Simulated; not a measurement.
# Magnetic state of AlNi3 from several starts

Wanted: the moments of AlNi3 and the energy of each order that was tried.

Program: an electronic-structure code. Level of theory: PBEsol; plane-wave spin-polarised DFT, collinear, default PAW files, self-consistent single point. Results are calculated unless marked as measured.

## (1) The structure

The structure is cubic, space group Pm-3m (No. 221). The conventional cell has a = 3.523 Å, b = 3.523 Å, c = 3.523 Å, α = 90.00°, β = 90.00°, γ = 90.00°. Nearest to Al lie 12 Ni at 2.49 Å. Nearest to Ni lie 4 Al at 2.49 Å and 8 Ni at 2.49 Å. Farther neighbours are not listed.

## (2) Order 1, typed as ferro +++

The first start has every moment pointing the same way.

input.yaml reads:

```yaml
crystal:
  lattice:
    - [3.5230547267, 0.0, 0.0]
    - [0.0, 3.5230547267, 0.0]
    - [0.0, 0.0, 3.5230547267]
  atoms:
    - { symbol: Al, position: [0.0, 0.0, 0.0] }
    - { symbol: Ni, position: [0.0, 0.5, 0.5], spin: 1.0 }
    - { symbol: Ni, position: [0.5, 0.0, 0.5], spin: 1.0 }
    - { symbol: Ni, position: [0.5, 0.5, 0.0], spin: 1.0 }
magnetization:
  spin_polarized: true
kpoints:
  mp_grid: { grid: [10, 10, 10] }
hamiltonian:
  xc: pbesol
scf:
  occupations: { method: fermi_dirac, width: 0.1 }
  lower_state_search: "off"
checkpoint:
  write: ground.run
  compress: false
  write_wavefunctions: false
  write_every: 100000
```

Command:

```console
dft run input.yaml --threads 2 --pin off --max-ram 5120MiB --backend cpu --events-out ev --progress --plain --runs-dir out
```

Numbers of over 12 decimals in the logs are rounded to 6 here.

The log of the run:

```text
Engine: dft, aarch64-unknown-linux-gnu
Pseudopotentials: kind: paw
Pseudopotential: Al, paw, valence charge 3, recommended cutoff 420 eV (normal), Al.paw
Pseudopotential: Ni, paw, valence charge 18, recommended cutoff 420 eV (normal), Ni.paw
Functional definition: PBEsol
  exchange = pbesol_x
  correlation = pbesol_c
Crystal: 4 atoms, lattice volume = 43.728 Å³
Basis set: ecut = 420 eV, 847 PW (Γ)
Bands: 36, of which v1, the nominal top of the filled ones, is band 29 counted from 1 (28 counted from 0)
Symmetry: 48 space group operations
Space group: Pm-3m (ITA 221), of the structure as read, at distance tolerance 3.5e-5 Å
Magnetic group: BNS 221.92 (UNI 1594), of the structure as read, at distance tolerance 3.5e-5 Å
k-points: 56 of 1000
Non-local potential: Al, projectors of the file, l = 0: 2, l = 1: 2, l = 2: 1
Non-local potential: Ni, projectors of the file, l = 0: 3, l = 1: 2, l = 2: 3, l = 3: 1
PAW form: soft (Blöchl's): semilocal exchange-correlation on the pseudo side does not see the compensation charge
PAW frozen core: Al, regenerated for the run's functional, and the local potential with it (the file was generated under x = pbe(κ = 0.804, μ = 0.219515), c = pbe(β = 0.066725))
PAW frozen core: Ni, regenerated for the run's functional, and the local potential with it (the file was generated under x = pbe(κ = 0.804, μ = 0.219515), c = pbe(β = 0.066725))
PAW one-centre angular grid: Al, 110 points (default); XC on 64 Gauss nodes
PAW one-centre angular grid: Ni, 590 points (default); XC on 64 Gauss nodes
Initial density: superposition of atomic densities (chi_scale 0.1, normalization cell)
Starting moments: Σ|m| = 3 μB on 3 of 4 sites
Initial wavefunctions: pseudopotential atomic-orbital guess
Functional: x = pbesol(κ = 0.804, μ = 0.123457), c = pbesol(β = 0.046)
iter 1 solved again at ethr=1.84e-3 eV; its pass at ethr=3.10e-3 eV (dr2=1.05e0 eV) is discarded
SCF iter   1: F=—  HF=-17941.307585 eV  |F-HF|=—  |Δ(HF+E_count)|=         —  Δρ=8.42e-2 (↑5.00e-2 ↓8.42e-2)  dr2=1.04e0  dr2_m=1.69e0  M=1.017 μB ∫|m|=1.281 μB  β_m=0.30  ethr=1.84e-3  ⟨swp⟩=1.5  Hψ=18910  notcnv=0
preconditioner: auto → Kerker (q_TF=auto, 2.852 Å⁻¹)  [metal: Δε(μ)=0.024 eV  Ē_g=8.674 eV  σ=0.100 eV  W_gap=0.06  n_scr=18 (ndim 8)  ℏωp=32.3 eV  f_vac=0.000  D(μ)=3.01/eV (n_scr^D=26)]
spin=Collinear: Kerker preconditioning applied to the charge; magnetization (m = ρ↑ − ρ↓) channel mixes plain (no charge-response kernel on spin).
SCF iter   2: F=—  HF=-17941.354135 eV  |F-HF|=—  |Δ(HF+E_count)|=   4.65e-2  Δρ=5.53e-2 (↑4.50e-2 ↓5.53e-2)  dr2=4.75e-1  dr2_m=9.38e-1  M=0.966 μB ∫|m|=1.225 μB  β_m=0.30  ethr=1.83e-3  ⟨swp⟩=2.0  Hψ=4761  notcnv=0
SCF iter   3: F=—  HF=-17941.302267 eV  |F-HF|=—  |Δ(HF+E_count)|=   5.19e-2  Δρ=4.22e-2 (↑3.39e-2 ↓4.22e-2)  dr2=2.32e-1  dr2_m=5.58e-1  M=0.902 μB ∫|m|=1.152 μB  β_m=0.30  ethr=8.33e-4  ⟨swp⟩=2.0  Hψ=5076  notcnv=0  defer=70
SCF iter   4: F=—  HF=-17941.219519 eV  |F-HF|=—  |Δ(HF+E_count)|=   8.27e-2  Δρ=3.41e-2 (↑3.41e-2 ↓2.19e-2)  dr2=3.88e-2  dr2_m=3.03e-1  M=0.883 μB ∫|m|=1.124 μB  β_m=0.30  ethr=4.08e-4  ⟨swp⟩=2.5  Hψ=6856  notcnv=0  defer=91
SCF iter   5: F=—  HF=-17941.264809 eV  |F-HF|=—  |Δ(HF+E_count)|=   4.53e-2  Δρ=2.34e-2 (↑2.34e-2 ↓2.07e-2)  dr2=3.42e-3  dr2_m=1.94e-1  M=0.831 μB ∫|m|=1.065 μB  β_m=0.30  ethr=6.81e-5  ⟨swp⟩=2.0  Hψ=6988  notcnv=0  defer=130
SCF iter   6: F=—  HF=-17941.279353 eV  |F-HF|=—  |Δ(HF+E_count)|=   1.45e-2  Δρ=1.90e-2 (↑1.90e-2 ↓1.60e-2)  dr2=4.15e-3  dr2_m=1.23e-1  M=0.793 μB ∫|m|=1.019 μB  β_m=0.30  ethr=6.00e-6  ⟨swp⟩=2.0  Hψ=6077  notcnv=0  defer=130
SCF iter   7: F=—  HF=-17941.285703 eV  |F-HF|=—  |Δ(HF+E_count)|=   6.35e-3  Δρ=1.48e-2 (↑1.44e-2 ↓1.48e-2)  dr2=9.70e-5  dr2_m=8.49e-2  M=0.751 μB ∫|m|=0.969 μB  β_m=0.30  ethr=6.00e-6  ⟨swp⟩=1.5  Hψ=4368  notcnv=0  defer=130
SCF iter   8: F=—  HF=-17941.291377 eV  |F-HF|=—  |Δ(HF+E_count)|=   5.67e-3  Δρ=1.32e-2 (↑1.13e-2 ↓1.32e-2)  dr2=9.93e-4  dr2_m=5.99e-2  M=0.715 μB ∫|m|=0.924 μB  β_m=0.30  ethr=1.70e-7  ⟨swp⟩=2.1  Hψ=7226  notcnv=0  defer=130
SCF iter   9: F=—  HF=-17941.295068 eV  |F-HF|=—  |Δ(HF+E_count)|=   3.69e-3  Δρ=1.11e-2 (↑9.51e-3 ↓1.11e-2)  dr2=7.18e-4  dr2_m=4.25e-2  M=0.685 μB ∫|m|=0.885 μB  β_m=0.30  ethr=1.70e-7  ⟨swp⟩=2.1  Hψ=6429  notcnv=0  defer=130
[...]
spin-set hold released at iteration 9 (site moments contracting): the magnetisation degrees of freedom join the quasi-Newton model from the next iteration; the mixer history was flushed
[...]
SCF iter  13: F=—  HF=-17941.306926 eV  |F-HF|=—  |Δ(HF+E_count)|=   7.37e-4  Δρ=1.99e-3 (↑1.99e-3 ↓9.23e-4)  dr2=3.65e-4  dr2_m=8.24e-4  M=0.395 μB ∫|m|=0.498 μB  β_m=0.74  ethr=1.70e-7  ⟨swp⟩=2.0  Hψ=6356  notcnv=0  defer=133
SCF iter  14: F=—  HF=-17941.307889 eV  |F-HF|=—  |Δ(HF+E_count)|=   9.63e-4  Δρ=9.80e-4 (↑5.88e-4 ↓9.80e-4)  dr2=4.24e-5  dr2_m=2.44e-4  M=0.282 μB ∫|m|=0.350 μB  β_m=0.95  ethr=1.70e-7  ⟨swp⟩=2.3  Hψ=7284  notcnv=0  defer=133
SCF iter  15: F=—  HF=-17941.308211 eV  |F-HF|=—  |Δ(HF+E_count)|=   3.21e-4  Δρ=7.75e-4 (↑2.32e-4 ↓7.75e-4)  dr2=8.94e-5  dr2_m=9.57e-5  M=0.209 μB ∫|m|=0.257 μB  β_m=0.97  ethr=7.43e-8  ⟨swp⟩=2.1  Hψ=7264  notcnv=0  defer=132
SCF iter  16: F=—  HF=-17941.308388 eV  |F-HF|=—  |Δ(HF+E_count)|=   1.77e-4  Δρ=3.38e-4 (↑3.38e-4 ↓1.70e-4)  dr2=9.26e-6  dr2_m=2.54e-5  M=0.124 μB ∫|m|=0.152 μB  β_m=0.99  ethr=7.43e-8  ⟨swp⟩=2.2  Hψ=7293  notcnv=0  defer=132
SCF iter  17: F=—  HF=-17941.308426 eV  |F-HF|=—  |Δ(HF+E_count)|=   3.84e-5  Δρ=2.13e-4 (↑2.13e-4 ↓1.53e-4)  dr2=1.54e-6  dr2_m=1.34e-5  M=0.094 μB ∫|m|=0.115 μB  β_m=0.99  ethr=1.62e-8  ⟨swp⟩=2.0  Hψ=6993  notcnv=0  defer=131
SCF iter  18: F=—  HF=-17941.308468 eV  |F-HF|=—  |Δ(HF+E_count)|=   4.20e-5  Δρ=6.78e-5 (↑6.78e-5 ↓5.44e-5)  dr2=1.18e-7  dr2_m=1.49e-6  M=0.033 μB ∫|m|=0.040 μB  β_m=1.00  ethr=2.70e-9  ⟨swp⟩=3.0  Hψ=8992  notcnv=0  defer=131
SCF iter  19: F=—  HF=-17941.308473 eV  |F-HF|=—  |Δ(HF+E_count)|=   5.32e-6  Δρ=1.98e-5 (↑1.98e-5 ↓1.22e-5)  dr2=2.68e-8  dr2_m=1.01e-7  M=0.009 μB ∫|m|=0.011 μB  β_m=1.00  ethr=1.75e-10  ⟨swp⟩=4.0  Hψ=13815  notcnv=0
iter 20 did not close the SCF: its close was put off for a magnetic moment that had not settled (scf_convergence_deferred on its scf_iter line)
SCF iter  20: F=-17941.308474 eV  HF=-17941.308474 eV  |F-HF|=1.03e-9  |Δ(HF+E_count)|=   4.04e-7  Δρ=1.85e-6 (↑1.85e-6 ↓4.27e-7)  dr2=1.26e-9  dr2_m=3.98e-10  M=0.001 μB ∫|m|=0.001 μB  β_m=1.00  ethr=4.70e-11  ⟨swp⟩=3.9  Hψ=11894  notcnv=0
SCF iter  21: F=-17941.308474 eV  HF=-17941.308474 eV  |F-HF|=2.91e-11  |Δ(HF+E_count)|=   1.05e-9  Δρ=4.11e-7 (↑2.17e-7 ↓4.11e-7)  dr2=4.16e-11  dr2_m=3.45e-11  M=-0.000 μB ∫|m|=0.000 μB  ethr=2.21e-12  ⟨swp⟩=1.6  Hψ=12529  notcnv=0
WARN: the starting moments were not kept: the SCF closed with an absolute magnetisation of 1.6e-4 μB, where they sum to 3 μB in size (3 sites). That is at most 0.1 of that sum. Measured as dr2_m measures the in/out step, that magnetisation stands 2.3e-8 eV from none, at or under the dr2_threshold of 1.0e-7 eV: it is no larger than a step whose dr2_m would equal this threshold. The system may hold no moment; this SCF  [...]
SCF 1 converged in 21 iterations: F = -17941.308474 eV  dr2 = 4.16e-11
  greatest PAW one-centre occupation: 1.001 electrons in one spin orbital (limit 2), on the Ni atom at site 3 (counted from 0), in its partial waves of l = 1
SCF converged after 21 iterations
Magnetization: -0.0001 μB (28.4999 up, 28.5001 down)
Absolute magnetization: 0.0002 μB (∫|ρ↑−ρ↓|, with the PAW one-centre terms)
Spin contamination: 0.0000 ħ² per cell (⟨S²⟩ above its minimum at these occupations)
Per-site moments (μB) at R_I (Å): [(2.7439552868703464e-6, 1.027610), (-5.037500368545507e-5, 1.027610), (-5.037500368601558e-5, 1.027610), (-5.03750036851544e-5, 1.027610)]
Free energy (F): -17941.308474 eV
Harris-Foulkes:  -17941.308474 eV  (|F-HF|=2.91e-11)
Internal energy: -17941.167703 eV  (E = F + TS)
E sigma→0 (E₀):  -17941.238088 eV
Entropy (-TS):   -0.140771 eV (-35.193 meV/atom)
Fermi energy:    16.299440 eV
--- Per-component energies (eV) ---
  E_band       = -905.243789
  E_kinetic    = 879.999814
  E_local      = -11865.684561  (includes V_loc(G=0)·N_el)
  E_nonlocal   = 1919.771810
  E_hartree    = 5049.603937
  E_xc         = -296.229639
  E_vxc        = -361.584311  (∫ρ·V_xc dr)
  E_paw        = -5241.062150  (= ΣΔE_a)
  E_vpaw       = -1576.956723  (= ΣTr[D̂ρ^β])
  E_aug_tail   = 0.001623  (compensation charges beyond the density's cutoff)
  E_ewald      = -8388.179542
  E_core_change = 0.611006  (= ΣΔE_core)
  E_smearing   = -0.140771  (= −TS)
  E_closure    = -0.000000  (closes the sum)
  Σ components = -17941.308474   (vs F -17941.308474, Δ=0.00e0)
```

The job ended after 7.4 s (2 threads of Arm Neoverse V2, shared host; peak memory 0.38 GiB; 14 s of CPU time).

Site moment by atom:

```
atom  site moment (μB)
 Al1            0.0000
 Ni2           -0.0001
 Ni3           -0.0001
 Ni4           -0.0001
```

The run ends non-magnetic by the rule used here (no moment over 0.15 μB; the largest is 0.000).

## (3) Order 2, typed as antiferro q=(0,0,1/2) +−+−+−

Wavevectors q are in fractions of the reciprocal vectors of the first cell as typed.

Now an order with opposed moments, at the same cutoff and smearing.

This order needs a doubled cell of 8 atoms.

input.yaml, the sections that differ from step 2:

```yaml
crystal:
  lattice:
    - [3.5230547267, 0.0, 0.0]
    - [0.0, 3.5230547267, 0.0]
    - [0.0, 0.0, 7.0461094534]
  atoms:
    - { symbol: Al, position: [0.0, 0.0, 0.0] }
    - { symbol: Al, position: [0.0, 0.0, 0.5] }
    - { symbol: Ni, position: [0.0, 0.5, 0.25], spin: 1.0 }
    - { symbol: Ni, position: [0.0, 0.5, 0.75], spin: -1.0 }
    - { symbol: Ni, position: [0.5, 0.0, 0.25], spin: 1.0 }
    - { symbol: Ni, position: [0.5, 0.0, 0.75], spin: -1.0 }
    - { symbol: Ni, position: [0.5, 0.5, 0.0], spin: 1.0 }
    - { symbol: Ni, position: [0.5, 0.5, 0.5], spin: -1.0 }
kpoints:
  mp_grid: { grid: [10, 10, 5] }
# magnetization, hamiltonian, scf, checkpoint: as in step 2
```

The log of the run:

```text
[...]
Crystal: 8 atoms, lattice volume = 87.456 Å³
Basis set: ecut = 420 eV, 1699 PW (Γ)
Bands: 72, of which v1, the nominal top of the filled ones, is band 57 counted from 1 (56 counted from 0)
Symmetry: 8 space group operations
[...]
k-points: 63 of 500 (time reversal used)
[...]
Starting moments: Σ|m| = 6 μB on 6 of 8 sites
Starting magnetic order: antiferromagnet; a translation exchanges its spin sublattices: spin-degenerate at every k-point
[...]
SCF iter  21: F=-35882.616948 eV  HF=-35882.616948 eV  |F-HF|=6.69e-10  |Δ(HF+E_count)|=  4.44e-10  Δρ=5.49e-7 (↑5.49e-7 ↓5.49e-7)  dr2=6.94e-10  dr2_m=1.90e-11  M=0.000 μB ∫|m|=0.000 μB  ethr=3.82e-12  ⟨swp⟩=2.0  Hψ=10393  notcnv=0
[...]
SCF 1 converged in 21 iterations: F = -35882.616948 eV  dr2 = 6.94e-10
[...]
SCF converged after 21 iterations
Magnetization: 0.0000 μB (57.0000 up, 57.0000 down)
Absolute magnetization: 0.0000 μB (∫|ρ↑−ρ↓|, with the PAW one-centre terms)
[...]
Per-site moments (μB) at R_I (Å): [(2.660956276322974e-8, 1.027610), (-2.6609562763229715e-8, 1.027610), (6.218687387930589e-7, 1.027610), (-6.218687387930591e-7, 1.027610), (6.218687387930587e-7, 1.027610), (-6.218687387930582e-7, 1.027610), (-8.847417339526058e-7, 1.027610), (8.847417339526058e-7, 1.027610)]
Free energy (F): -35882.616948 eV
[...]
Internal energy: -35882.335405 eV  (E = F + TS)
E sigma→0 (E₀):  -35882.476177 eV
Entropy (-TS):   -0.281542 eV (-35.193 meV/atom)
Fermi energy:    16.299436 eV
[...]
```

Elapsed: 31 s, on 2 threads; peak memory 0.65 GiB.

The site moment vanishes on all atoms.

The run ends non-magnetic by the rule used here (no moment over 0.15 μB; the largest is 0.000).

## (4) Summary of results

```
lowest state found        : non-magnetic
starts that kept a moment : 0 of 2
```

In words: None of the 2 starts keeps a moment, so these runs find no magnetism at this level; orders in larger cells may still exist. The runs' energies spread over under 0.001 meV an atom.

To bear in mind: Only free energies at a smearing of 0.1 eV are compared; with states at the Fermi level the differences shift at zero width. Only 1 distinct end states were reached, which is no proof of the ground state: further patterns and wavevectors are not in the ranking. The cell is a computed entry of a database, at its computed volume; whether it is the phase that this substance takes at low temperature was not checked, so the results belong to this structure alone. The program's own search for lower states was off in the run that this rests on.

[Logs and program files are shortened in this print: banners, set-up blocks, solver, clock and traceback lines can be left out without a mark of their own.]

[Logs are printed without paths, hosts, clocks, repeated set-up lines and the standing remarks that a program may print on its own settings, such as how far it seeks lower states.]

[Hosts, paths, dates, database ids (printed as entryN), source tags and the programs' standing remarks are cut or masked in the printed files.]

[Where a cell is said to come from a database of computed structures, the database is the Materials Project.]
